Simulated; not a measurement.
## HoCuSi: spectral function in the small cell's zone

Aim: the bands of HoCuSi unfolded onto the small cell's zone, to see what the superstructure does to them. Spin–orbit coupling is left out of the bands unless a step names it.

Main program and level: unnamed code; DFT, LDA+U, plane-wave PAW, default files, scalar-relativistic.

In doubt: a part-filled 4f shell, where there is one, can sit in one of many states, so energies may not be the lowest and differences between runs may mislead; derivatives with an open 4f shell can jump between states, which bears on forces and vibrations.

### 1. Starting point

The structure is hexagonal, space group P6_3/mmc (No. 194). Conventional cell: a = 4.137 Å, b = 4.137 Å, c = 7.355 Å, α = 90.00°, β = 90.00°, γ = 120.00°. Nearest to Ho lie 6 Cu at 3.01 Å and 6 Si at 3.01 Å. Nearest to Cu lie 3 Si at 2.39 Å and 6 Ho at 3.01 Å. Nearest to Si lie 3 Cu at 2.39 Å and 6 Ho at 3.01 Å. Farther neighbours are not listed.

### 2. Unfolding onto the small cell

The supercell folds the bands of 2 small cells together. Projecting each state on the small cell's wave vectors undoes that and gives the initial-state part of what angle-resolved photoemission maps, without matrix elements.

Input file input.yaml:

```yaml
crystal:
  lattice:
    - [4.137, 0.0, 0.0]
    - [-2.0685, 3.5827470955, 0.0]
    - [0.0, 0.0, 7.355]
  atoms:
    - { symbol: Ho, position: [0.0, 0.0, 0.5], spin: 4.0 }
    - { symbol: Ho, position: [0.0, 0.0, 0.0], spin: 4.0 }
    - { symbol: Cu, position: [0.6666666667, 0.3333333333, 0.75], spin: 0.6 }
    - { symbol: Cu, position: [0.3333333333, 0.6666666667, 0.25], spin: 0.6 }
    - { symbol: Si, position: [0.6666666667, 0.3333333333, 0.25] }
    - { symbol: Si, position: [0.3333333333, 0.6666666667, 0.75] }
magnetization:
  spin_polarized: true
kpoints:
  mp_grid: { grid: [12, 12, 6] }
  band_path:
    path:
      - [[0.0, 0.0, 0.0], [0.5, 0.0, 0.0], [0.333333, 0.333333, 0.0], [0.0, 0.0, 0.0], [0.0, 0.0, 0.5], [0.5, 0.0, 0.5], [0.333333, 0.333333, 0.5], [0.0, 0.0, 0.5]]
      - [[0.5, 0.0, 0.5], [0.5, 0.0, 0.0]]
      - [[0.333333, 0.333333, 0.5], [0.333333, 0.333333, 0.0]]
    npoints: 5
scf:
  occupations: { method: fermi_dirac, width: 0.05 }
  n_extra_bands: 10
hamiltonian:
  xc: lda
  pseudopotentials: { kind: paw }
  hubbard: [{ species: Ho, l: f, u_eff: 6 }]
output:
  forces: true
  stress: true
  dos:
    projected: true
    de: 0.05
    e_range: [-30, 12]
    nscf_kmesh: { grid: [12, 12, 8] }
  fatbands: true
  eigenstates:
    kpoints:
      - [0.0, 0.0, 0.0]
      - [0.05, 0.0, 0.0]
      - [0.1, 0.0, 0.0]
      - [0.15, 0.0, 0.0]
      - [0.2, 0.0, 0.0]
      - [0.25, 0.0, 0.0]
      # [... 29 more points ...]
      - [0.0, 0.0, -0.2]
      - [0.0, 0.0, -0.1]
    e_range: [-9.0, 4.0]
    unfold: { supercell_matrix: [[1, 0, 0], [0, 1, 0], [0, 0, 2]] }
```

Run with:

```console
> dft run input.yaml --threads 4 --pin off --max-ram 10240MiB --backend cpu --events-out ev --progress --plain --runs-dir out
```

Numbers of over 12 decimals in the logs are rounded to 6 here.

What it wrote:

```text
Warning: the band count 54 (scf.n_extra_bands) hosts the net moment |M| = 9.2000 μB (N_el = 88) but caps the reachable moment at 2·n_bands − N_el = 20.0000 μB, below the 59 bands that the automatic rule leaves for it — a moment growing past the seed, or the majority channel's smearing tail, pins there with fewer empty majority states than that count leaves; raise or omit scf.n_extra_bands unless the cap is intended
Ho: projections on atomic orbitals take those of the free atom [Kr 4d10] 4f11 5s2 5p6 5d0 6s2, of charge +0.00 (hamiltonian.pseudopotentials.projection_atoms); the dataset's partial waves leave at most 4.5e-4 of an orbital's norm unspanned inside its sphere
Cu: projections on atomic orbitals take those of the free atom [Ne] 3s2 3p6 3d10 4s1, of charge +0.00 (hamiltonian.pseudopotentials.projection_atoms); the dataset's partial waves leave at most 2.0e-6 of an orbital's norm unspanned inside its sphere
Si: projections on atomic orbitals take those of the free atom [Ne] 3s2 3p2, of charge +0.00 (hamiltonian.pseudopotentials.projection_atoms); the dataset's partial waves leave at most 6.1e-8 of an orbital's norm unspanned inside its sphere
scf.n_extra_bands = 10 over 44 filled bands (N_el = 88.0): the run solves 54 bands
Engine: dft, x86_64-unknown-linux-gnu
Pseudopotentials: kind: paw
Pseudopotential: Ho, paw, valence charge 21, recommended cutoff 420 eV (normal), Ho.paw
Pseudopotential: Cu, paw, valence charge 19, recommended cutoff 420 eV (normal), Cu.paw
Pseudopotential: Si, paw, valence charge 4, recommended cutoff 420 eV (normal), Si.paw
Functional definition: SPW92
  exchange = slater_x
  correlation = pw_c
Crystal: 6 atoms, lattice volume = 109.015 Å³
Basis set: ecut = 420 eV, 2101 PW (Γ)
Bands: 58, of which v1, the nominal top of the filled ones, is band 44 counted from 1 (43 counted from 0)
Symmetry: 24 space group operations
Space group: P63/mmc (ITA 194), of the structure as read, at distance tolerance 4.8e-5 Å
Magnetic group: BNS 194.263 (UNI 1493), of the structure as read, at distance tolerance 4.8e-5 Å
k-points: 76 of 864
Non-local potential: Ho, projectors of the file, l = 0: 3, l = 1: 2, l = 2: 2, l = 3: 3
Non-local potential: Cu, projectors of the file, l = 0: 3, l = 1: 2, l = 2: 3, l = 3: 1
Non-local potential: Si, projectors of the file, l = 0: 2, l = 1: 2, l = 2: 2
PAW form: soft (Blöchl's): semilocal exchange-correlation on the pseudo side does not see the compensation charge
PAW frozen core: Ho, regenerated for the run's functional, and the local potential with it (the file was generated under x = pbe(κ = 0.804, μ = 0.219515), c = pbe(β = 0.066725))
PAW frozen core: Cu, regenerated for the run's functional, and the local potential with it (the file was generated under x = pbe(κ = 0.804, μ = 0.219515), c = pbe(β = 0.066725))
PAW frozen core: Si, regenerated for the run's functional, and the local potential with it (the file was generated under x = pbe(κ = 0.804, μ = 0.219515), c = pbe(β = 0.066725))
PAW one-centre angular grid: Ho, 590 points (default); XC on 64 Gauss nodes
PAW one-centre angular grid: Cu, 590 points (default); XC on 64 Gauss nodes
PAW one-centre angular grid: Si, 110 points (default); XC on 64 Gauss nodes
Initial density: superposition of atomic densities (chi_scale 0.1, normalization cell, long waves kept (reshape's long-wave potential 0.00 eV rms))
Starting moments: Σ|m| = 1.2 μB on 2 of 6 sites
Initial wavefunctions: pseudopotential atomic-orbital guess
Functional: x = slater, c = lda
SCF iter   1: F=—  HF=-36551.043733 eV  |F-HF|=—  |Δ(HF+E_count)|=         —  Δρ=3.25e-1 (↑3.25e-1 ↓3.25e-1)  dr2=3.61e2  dr2_m=8.31e-1  M=8.851 μB ∫|m|=8.983 μB  β_m=0.30  ethr=3.10e-3  ⟨swp⟩=5.6  Hψ=38095  notcnv=0  defer=7
preconditioner: auto → Kerker (q_TF=auto, 2.633 Å⁻¹)  [metal: Δε(μ)=0.003 eV  Ē_g=10.077 eV  σ=0.050 eV  W_gap=0.01  n_scr=36 (ndim 8)  ℏωp=29.3 eV  f_vac=0.000  D(μ)=7.26/eV (n_scr^D=68)]
spin=Collinear: Kerker preconditioning applied to the charge; magnetization (m = ρ↑ − ρ↓) channel mixes plain (no charge-response kernel on spin).
SCF iter   2: F=—  HF=-36548.185548 eV  |F-HF|=—  |Δ(HF+E_count)|=    2.86e0  Δρ=1.86e-1 (↑1.06e-1 ↓1.86e-1)  dr2=4.71e1  dr2_m=2.23e0  M=8.029 μB ∫|m|=8.127 μB  β_m=0.26  ethr=3.10e-3  ⟨swp⟩=3.1  Hψ=22667  notcnv=0
SCF iter   3: F=—  HF=-36530.705165 eV  |F-HF|=—  |Δ(HF+E_count)|=    1.75e1  Δρ=9.64e-2 (↑3.16e-2 ↓9.64e-2)  dr2=9.22e0  dr2_m=1.48e0  M=8.045 μB ∫|m|=8.179 μB  β_m=0.49  ethr=3.10e-3  ⟨swp⟩=3.0  Hψ=22599  notcnv=0
SCF iter   4: F=—  HF=-36529.690948 eV  |F-HF|=—  |Δ(HF+E_count)|=    1.01e0  Δρ=3.12e-2 (↑3.12e-2 ↓2.34e-2)  dr2=1.56e0  dr2_m=3.30e-1  M=8.156 μB ∫|m|=8.274 μB  β_m=0.74  ethr=3.10e-3  ⟨swp⟩=3.5  Hψ=20879  notcnv=4
SCF iter   5: F=—  HF=-36529.754190 eV  |F-HF|=—  |Δ(HF+E_count)|=   6.32e-2  Δρ=1.39e-2 (↑1.39e-2 ↓1.31e-2)  dr2=5.02e-1  dr2_m=2.67e-3  M=8.112 μB ∫|m|=8.266 μB  β_m=0.60  ethr=1.77e-3  ⟨swp⟩=2.9  Hψ=18531  notcnv=0  defer=4
SCF iter   6: F=—  HF=-36529.698603 eV  |F-HF|=—  |Δ(HF+E_count)|=   5.56e-2  Δρ=1.01e-2 (↑1.01e-2 ↓9.93e-3)  dr2=2.75e-1  dr2_m=9.33e-4  M=8.115 μB ∫|m|=8.267 μB  β_m=0.78  ethr=5.71e-4  ⟨swp⟩=2.7  Hψ=17482  notcnv=0  defer=1
SCF iter   7: F=—  HF=-36529.681854 eV  |F-HF|=—  |Δ(HF+E_count)|=   1.67e-2  Δρ=3.62e-3 (↑1.87e-3 ↓3.62e-3)  dr2=2.78e-2  dr2_m=7.94e-4  M=8.124 μB ∫|m|=8.262 μB  β_m=0.83  ethr=3.13e-4  ⟨swp⟩=2.1  Hψ=15014  notcnv=0
SCF iter   8: F=—  HF=-36529.695532 eV  |F-HF|=—  |Δ(HF+E_count)|=   1.37e-2  Δρ=1.88e-3 (↑1.13e-3 ↓1.88e-3)  dr2=7.73e-3  dr2_m=2.22e-4  M=8.119 μB ∫|m|=8.251 μB  β_m=0.92  ethr=3.15e-5  ⟨swp⟩=2.1  Hψ=13590  notcnv=0
SCF iter   9: F=—  HF=-36529.698286 eV  |F-HF|=—  |Δ(HF+E_count)|=   2.75e-3  Δρ=7.15e-4 (↑4.06e-4 ↓7.15e-4)  dr2=1.16e-3  dr2_m=2.81e-5  M=8.116 μB ∫|m|=8.241 μB  β_m=0.96  ethr=8.79e-6  ⟨swp⟩=2.1  Hψ=13214  notcnv=0
SCF iter  10: F=—  HF=-36529.699912 eV  |F-HF|=—  |Δ(HF+E_count)|=   1.63e-3  Δρ=6.39e-4 (↑5.20e-4 ↓6.39e-4)  dr2=8.89e-4  dr2_m=5.78e-5  M=8.111 μB ∫|m|=8.232 μB  β_m=0.98  ethr=1.32e-6  ⟨swp⟩=1.3  Hψ=9025  notcnv=0
SCF iter  11: F=—  HF=-36529.699965 eV  |F-HF|=—  |Δ(HF+E_count)|=   5.27e-5  Δρ=2.69e-4 (↑3.94e-5 ↓2.69e-4)  dr2=7.68e-5  dr2_m=1.74e-5  M=8.111 μB ∫|m|=8.229 μB  β_m=0.86  ethr=1.01e-6  ⟨swp⟩=2.0  Hψ=15049  notcnv=0
Bands: 54, of which v1, the nominal top of the filled ones, is band 44 counted from 1 (43 counted from 0)
Symmetry: 8 space group operations
k-points: 172 of 864
Initial density: handed on by an earlier stage of this run
Starting moments: Σ|m| = 1.2 μB on 2 of 6 sites; this step starts from the density that it was given
SCF iter   1: F=—  HF=-36529.715080 eV  |F-HF|=—  |Δ(HF+E_count)|=         —  Δρ=1.87e-2 (↑6.39e-5 ↓1.87e-2)  dr2=3.95e-2  dr2_m=8.76e-2  M=8.099 μB ∫|m|=8.230 μB  ethr=1.14e-6  ⟨swp⟩=7.5  Hψ=115017  notcnv=0  defer=303
iteration 1: the SCF starts in the orbital order of the open f shells that the search before it chose, by its bands or by converging an SCF in each of two, with that order's moments; the next order that was found lies 2 meV higher
preconditioner: auto → Kerker (q_TF=auto, 2.633 Å⁻¹)  [metal: Δε(μ)=0.012 eV  Ē_g=10.299 eV  σ=0.050 eV  W_gap=0.06  n_scr=36 (ndim 8)  ℏωp=29.3 eV  f_vac=0.000  D(μ)=1.85/eV (n_scr^D=4)]
spin=Collinear: Kerker preconditioning applied to the charge; magnetization (m = ρ↑ − ρ↓) channel mixes plain (no charge-response kernel on spin).
SCF iter   2: F=—  HF=-36529.722492 eV  |F-HF|=—  |Δ(HF+E_count)|=   7.41e-3  Δρ=8.27e-4 (↑8.27e-4 ↓7.20e-4)  dr2=2.21e-3  dr2_m=3.17e-5  M=8.097 μB ∫|m|=8.236 μB  β_m=0.30  ethr=1.14e-6  ⟨swp⟩=3.8  Hψ=48944  notcnv=0
SCF iter   3: F=—  HF=-36529.722213 eV  |F-HF|=—  |Δ(HF+E_count)|=   2.80e-4  Δρ=3.08e-4 (↑3.08e-4 ↓2.71e-4)  dr2=2.39e-4  dr2_m=2.04e-5  M=8.098 μB ∫|m|=8.237 μB  β_m=0.31  ethr=1.14e-6  ⟨swp⟩=2.5  Hψ=32004  notcnv=0
SCF iter   4: F=—  HF=-36529.722181 eV  |F-HF|=—  |Δ(HF+E_count)|=         —  Δρ=2.12e-4 (↑2.12e-4 ↓1.46e-4)  dr2=1.78e-4  dr2_m=1.10e-5  M=8.098 μB ∫|m|=8.237 μB  β_m=0.31  ethr=2.72e-7  ⟨swp⟩=2.0  Hψ=27150  notcnv=0
Mixer restart at iter 4: flushing history
SCF iter   5: F=—  HF=-36529.722169 eV  |F-HF|=—  |Δ(HF+E_count)|=   1.15e-5  Δρ=1.37e-4 (↑1.37e-4 ↓1.08e-4)  dr2=7.23e-5  dr2_m=6.18e-6  M=8.099 μB ∫|m|=8.238 μB  β_m=0.58  ethr=2.03e-7  ⟨swp⟩=1.3  Hψ=18977  notcnv=0
SCF iter   6: F=—  HF=-36529.722187 eV  |F-HF|=—  |Δ(HF+E_count)|=   1.77e-5  Δρ=2.16e-4 (↑2.16e-4 ↓2.08e-4)  dr2=1.44e-4  dr2_m=5.91e-7  M=8.099 μB ∫|m|=8.239 μB  β_m=0.45  ethr=8.21e-8  ⟨swp⟩=2.0  Hψ=33738  notcnv=0
SCF iter   7: F=—  HF=-36529.722158 eV  |F-HF|=—  |Δ(HF+E_count)|=   2.89e-5  Δρ=4.91e-5 (↑4.11e-5 ↓4.91e-5)  dr2=4.87e-6  dr2_m=9.68e-8  M=8.099 μB ∫|m|=8.239 μB  β_m=0.72  ethr=8.21e-8  ⟨swp⟩=2.0  Hψ=33379  notcnv=0
SCF iter   8: F=—  HF=-36529.722159 eV  |F-HF|=—  |Δ(HF+E_count)|=   1.01e-6  Δρ=1.72e-5 (↑8.56e-6 ↓1.72e-5)  dr2=4.54e-7  dr2_m=2.57e-8  M=8.099 μB ∫|m|=8.239 μB  β_m=0.86  ethr=5.53e-9  ⟨swp⟩=2.0  Hψ=32981  notcnv=0
SCF iter   9: F=—  HF=-36529.722159 eV  |F-HF|=—  |Δ(HF+E_count)|=   3.06e-8  Δρ=7.24e-6 (↑7.24e-6 ↓5.68e-6)  dr2=1.30e-7  dr2_m=2.08e-9  M=8.099 μB ∫|m|=8.239 μB  β_m=0.76  ethr=5.16e-10  ⟨swp⟩=2.0  Hψ=31500  notcnv=0
SCF iter  10: F=—  HF=-36529.722155 eV  |F-HF|=—  |Δ(HF+E_count)|=         —  Δρ=1.80e-4 (↑5.15e-6 ↓1.80e-4)  dr2=3.84e-6  dr2_m=7.84e-6  M=8.099 μB ∫|m|=8.239 μB  β_m=0.76  ethr=1.47e-10  ⟨swp⟩=3.5  Hψ=36522  notcnv=0
Mixer restart at iter 10: flushing history
SCF iter  11: F=—  HF=-36529.722161 eV  |F-HF|=—  |Δ(HF+E_count)|=   6.06e-6  Δρ=5.03e-5 (↑7.54e-6 ↓5.03e-5)  dr2=4.38e-7  dr2_m=5.12e-7  M=8.099 μB ∫|m|=8.239 μB  β_m=0.88  ethr=1.47e-10  ⟨swp⟩=2.3  Hψ=33545  notcnv=0
SCF iter  12: F=—  HF=-36529.722162 eV  |F-HF|=—  |Δ(HF+E_count)|=   8.75e-7  Δρ=2.12e-5 (↑2.11e-5 ↓2.12e-5)  dr2=1.14e-6  dr2_m=2.04e-9  M=8.099 μB ∫|m|=8.239 μB  β_m=0.62  ethr=1.47e-10  ⟨swp⟩=3.1  Hψ=38242  notcnv=0
SCF iter  13: F=—  HF=-36529.722161 eV  |F-HF|=—  |Δ(HF+E_count)|=   3.91e-7  Δρ=4.54e-6 (↑4.44e-6 ↓4.54e-6)  dr2=4.71e-8  dr2_m=8.46e-10  M=8.099 μB ∫|m|=8.239 μB  β_m=0.71  ethr=1.14e-10  ⟨swp⟩=4.1  Hψ=91576  notcnv=0
SCF iter  14: F=-36529.722161 eV  HF=-36529.722161 eV  |F-HF|=3.11e-8  |Δ(HF+E_count)|=   2.89e-9  Δρ=2.78e-6 (↑2.21e-6 ↓2.78e-6)  dr2=1.81e-8  dr2_m=2.51e-10  M=8.099 μB ∫|m|=8.239 μB  ethr=5.36e-11  ⟨swp⟩=3.0  Hψ=73544  notcnv=0
SCF 1 converged in 14 iterations: F = -36529.722161 eV  dr2 = 1.81e-8
  greatest PAW one-centre occupation: 1.000 electrons in one spin orbital (limit 2), on the Cu atom at site 3 (counted from 0), in its partial waves of l = 0
Initial density: read from a saved state, or passed on in memory by an earlier SCF of this step, an earlier step, the calling program or the single point that the run made first
Starting moments: Σ|m| = 9.2 μB on 4 of 6 sites; this step starts from the density that it was given
iter 1 solved again at ethr=1.14e-10 eV; its pass at ethr=1.14e-6 eV (dr2=1.76e-7 eV) is discarded
SCF iter   1: F=—  HF=-36529.722161 eV  |F-HF|=—  |Δ(HF+E_count)|=         —  Δρ=2.78e-6 (↑2.22e-6 ↓2.78e-6)  dr2=1.81e-8  dr2_m=2.50e-10  M=8.099 μB ∫|m|=8.239 μB  ethr=1.14e-10  ⟨swp⟩=2.3  Hψ=202187  notcnv=0
preconditioner: auto → Kerker (q_TF=auto, 2.633 Å⁻¹)  [metal: Δε(μ)=0.015 eV  Ē_g=9.997 eV  σ=0.050 eV  W_gap=0.07  n_scr=36 (ndim 8)  ℏωp=29.3 eV  f_vac=0.000  D(μ)=1.55/eV (n_scr^D=2)]
spin=Collinear: Kerker preconditioning applied to the charge; magnetization (m = ρ↑ − ρ↓) channel mixes plain (no charge-response kernel on spin).
SCF iter   2: F=—  HF=-36529.722160 eV  |F-HF|=—  |Δ(HF+E_count)|=   1.15e-6  Δρ=2.16e-5 (↑1.02e-5 ↓2.16e-5)  dr2=6.03e-7  dr2_m=4.16e-8  M=8.099 μB ∫|m|=8.239 μB  ethr=1.14e-6  ⟨swp⟩=1.0  Hψ=68382  notcnv=0
SCF iter   3: F=-36529.722161 eV  HF=-36529.722161 eV  |F-HF|=3.86e-9  |Δ(HF+E_count)|=   1.39e-6  Δρ=1.71e-6 (↑1.34e-6 ↓1.71e-6)  dr2=5.76e-9  dr2_m=1.10e-10  M=8.099 μB ∫|m|=8.239 μB  ethr=1.14e-10  ⟨swp⟩=2.2  Hψ=49229  notcnv=0
an SCF along what the orbitals of the run's state read of its open shells (or to have them read: on a GPU, or by another smearing), with 16 of the crystal's symmetry operations given up (172 k-points in place of 76), reached no lower state that the run goes on to. This is no proof of a minimum
NSCF: frozen V_eff on 48 k-points
NSCF: frozen V_eff on 215 k-points
[...]
SCF converged after 25 iterations (11 of them in the search for the orbital order of the open f shells)
Magnetization: 8.0992 μB (48.0496 up, 39.9504 down)
Absolute magnetization: 8.2332 μB (∫|ρ↑−ρ↓|, with the PAW one-centre terms)
Spin contamination: 0.0246 ħ² per cell (⟨S²⟩ above its minimum at these occupations)
Per-site moments (μB) at R_I (Å): [(4.024012, 1.243393), (4.024012, 1.243393), (-0.00142836, 0.985255), (-0.00142836, 0.985255), (-0.018854, 0.985255), (-0.018854, 0.985255)]
Free energy (F): -36529.722161 eV
Harris-Foulkes:  -36529.722161 eV  (|F-HF|=3.11e-8)
Internal energy: -36529.708469 eV  (E = F + TS)
E sigma→0 (E₀):  -36529.715315 eV
Entropy (-TS):   -0.013692 eV (-2.282 meV/atom)
Fermi energy:    13.225891 eV
--- Per-component energies (eV) ---
  E_band       = -885.706775
  E_kinetic    = 1442.375362
  E_local      = -17660.507731  (includes V_loc(G=0)·N_el)
  E_nonlocal   = 2054.362548
  E_hartree    = 7705.433030
  E_xc         = -685.178914
  E_vxc        = -785.828122  (∫ρ·V_xc dr)
  E_hubbard    = 0.449499  (on-site DFT+U / exact-exchange correction)
  E_vhub       = -59.217235  (the Hubbard potential's part of the band-sum identity)
  E_paw        = -17693.709977  (= ΣΔE_a)
  E_vpaw       = -1287.754358  (= ΣTr[D̂ρ^β])
  E_aug_tail   = 0.000476  (compensation charges beyond the density's cutoff)
  E_ewald      = -11697.449065
  E_core_change = 4.516303  (= ΣΔE_core)
  E_smearing   = -0.013692  (= −TS)
  E_closure    = -0.000000  (closes the sum)
  Σ components = -36529.722161   (vs F -36529.722161, Δ=0.00e0)
--- Forces (eV/Å), atoms counted from 1 ---
  atom   1  Ho     0.00000000     0.00000000     0.00000000
  atom   2  Ho    -0.00000000     0.00000000     0.00000000
  atom   3  Cu    -0.00029778     0.00017192     0.00000000
  atom   4  Cu     0.00029778    -0.00017192     0.00000000
  atom   5  Si    -0.00008562     0.00004944     0.00000000
  atom   6  Si     0.00008562    -0.00004944     0.00000000
  max |Σ_I F_I| component: 2.78e-17 eV/Å
--- Stress (GPa, compression-positive) ---
       -7.451036      -0.001254       0.000000
       -0.001254      -7.452485      -0.000000
        0.000000      -0.000000      -4.713532
  P = ⅓ Tr σ = -6.5390 GPa (-65.390 kbar)
--- Band table (eV; the first three rows and the last of 344) ---
  k-point 0 ↑: bands = [... 40 lower, 10.0234, 10.0235, 10.2959, 12.4629, 12.4630, 13.3879, 14.0398, 14.1385, ... 6 higher]
  k-point 1 ↑: bands = [... 40 lower, 9.9951, 9.9951, 10.3928, 12.5514, 12.5514, 13.0439, 14.1333, 14.2243, ... 6 higher]
  k-point 2 ↑: bands = [... 40 lower, 9.9243, 9.9243, 10.7397, 12.2526, 12.7997, 12.7998, 13.6586, 13.6587, ... 6 higher]
  k-point 171 ↓: bands = [... 40 lower, 13.3401, 13.3401, 13.9467, 13.9467, 13.9960, 13.9960, 13.9984, 13.9984, ... 6 higher]
Occupation matrices written to <dir>
```

Wall time 5.1 min (4 threads of Intel Xeon Platinum 8259CL at 2.50GHz (Skylake/Cascade Lake), shared host); peak memory 5.6 GiB; 20 min of CPU time.

Reading the cycles: dr2 is the Hartree energy of the density residual (eV), the measure of convergence; HF is the Harris–Foulkes estimate of the energy, which meets the free energy F at convergence.

Numbers from this step:

| Quantity | Value |
| --- | --- |
| free energy | -36529.7222 eV |
| energy at zero smearing | -36529.7153 eV |
| smearing term TS | 0.01369 eV |
| Fermi energy | 13.23 eV |
| magnetization | 8.099 μB |
| absolute magnetization | 8.233 μB |
| site moments | 4.024, 4.024, -0.001428, -0.001428, -0.01885, -0.01885 μB |
| symmetry operations | 8 |
| pressure | -6.539 GPa |
| zero of energy | Fermi level |
| share of occupied states in no projected shell | 0.0052 of the occupied states in the window |
| DOS at the Fermi level | 1.682 states/eV/cell |

(Continued in part 2 of 3.)

[Logs are printed without paths, hosts, clocks, repeated set-up lines and the standing remarks that a program may print on its own settings, such as how far it seeks lower states.]

[Hosts, paths, dates, database ids (printed as entryN), source tags and the programs' standing remarks are cut or masked in the printed files.]

[Maps of the electrostatic potential energy from the program leave out the sawtooth potential of an applied field or a dipole correction, so their vacuum need not be flat; work functions include it.]
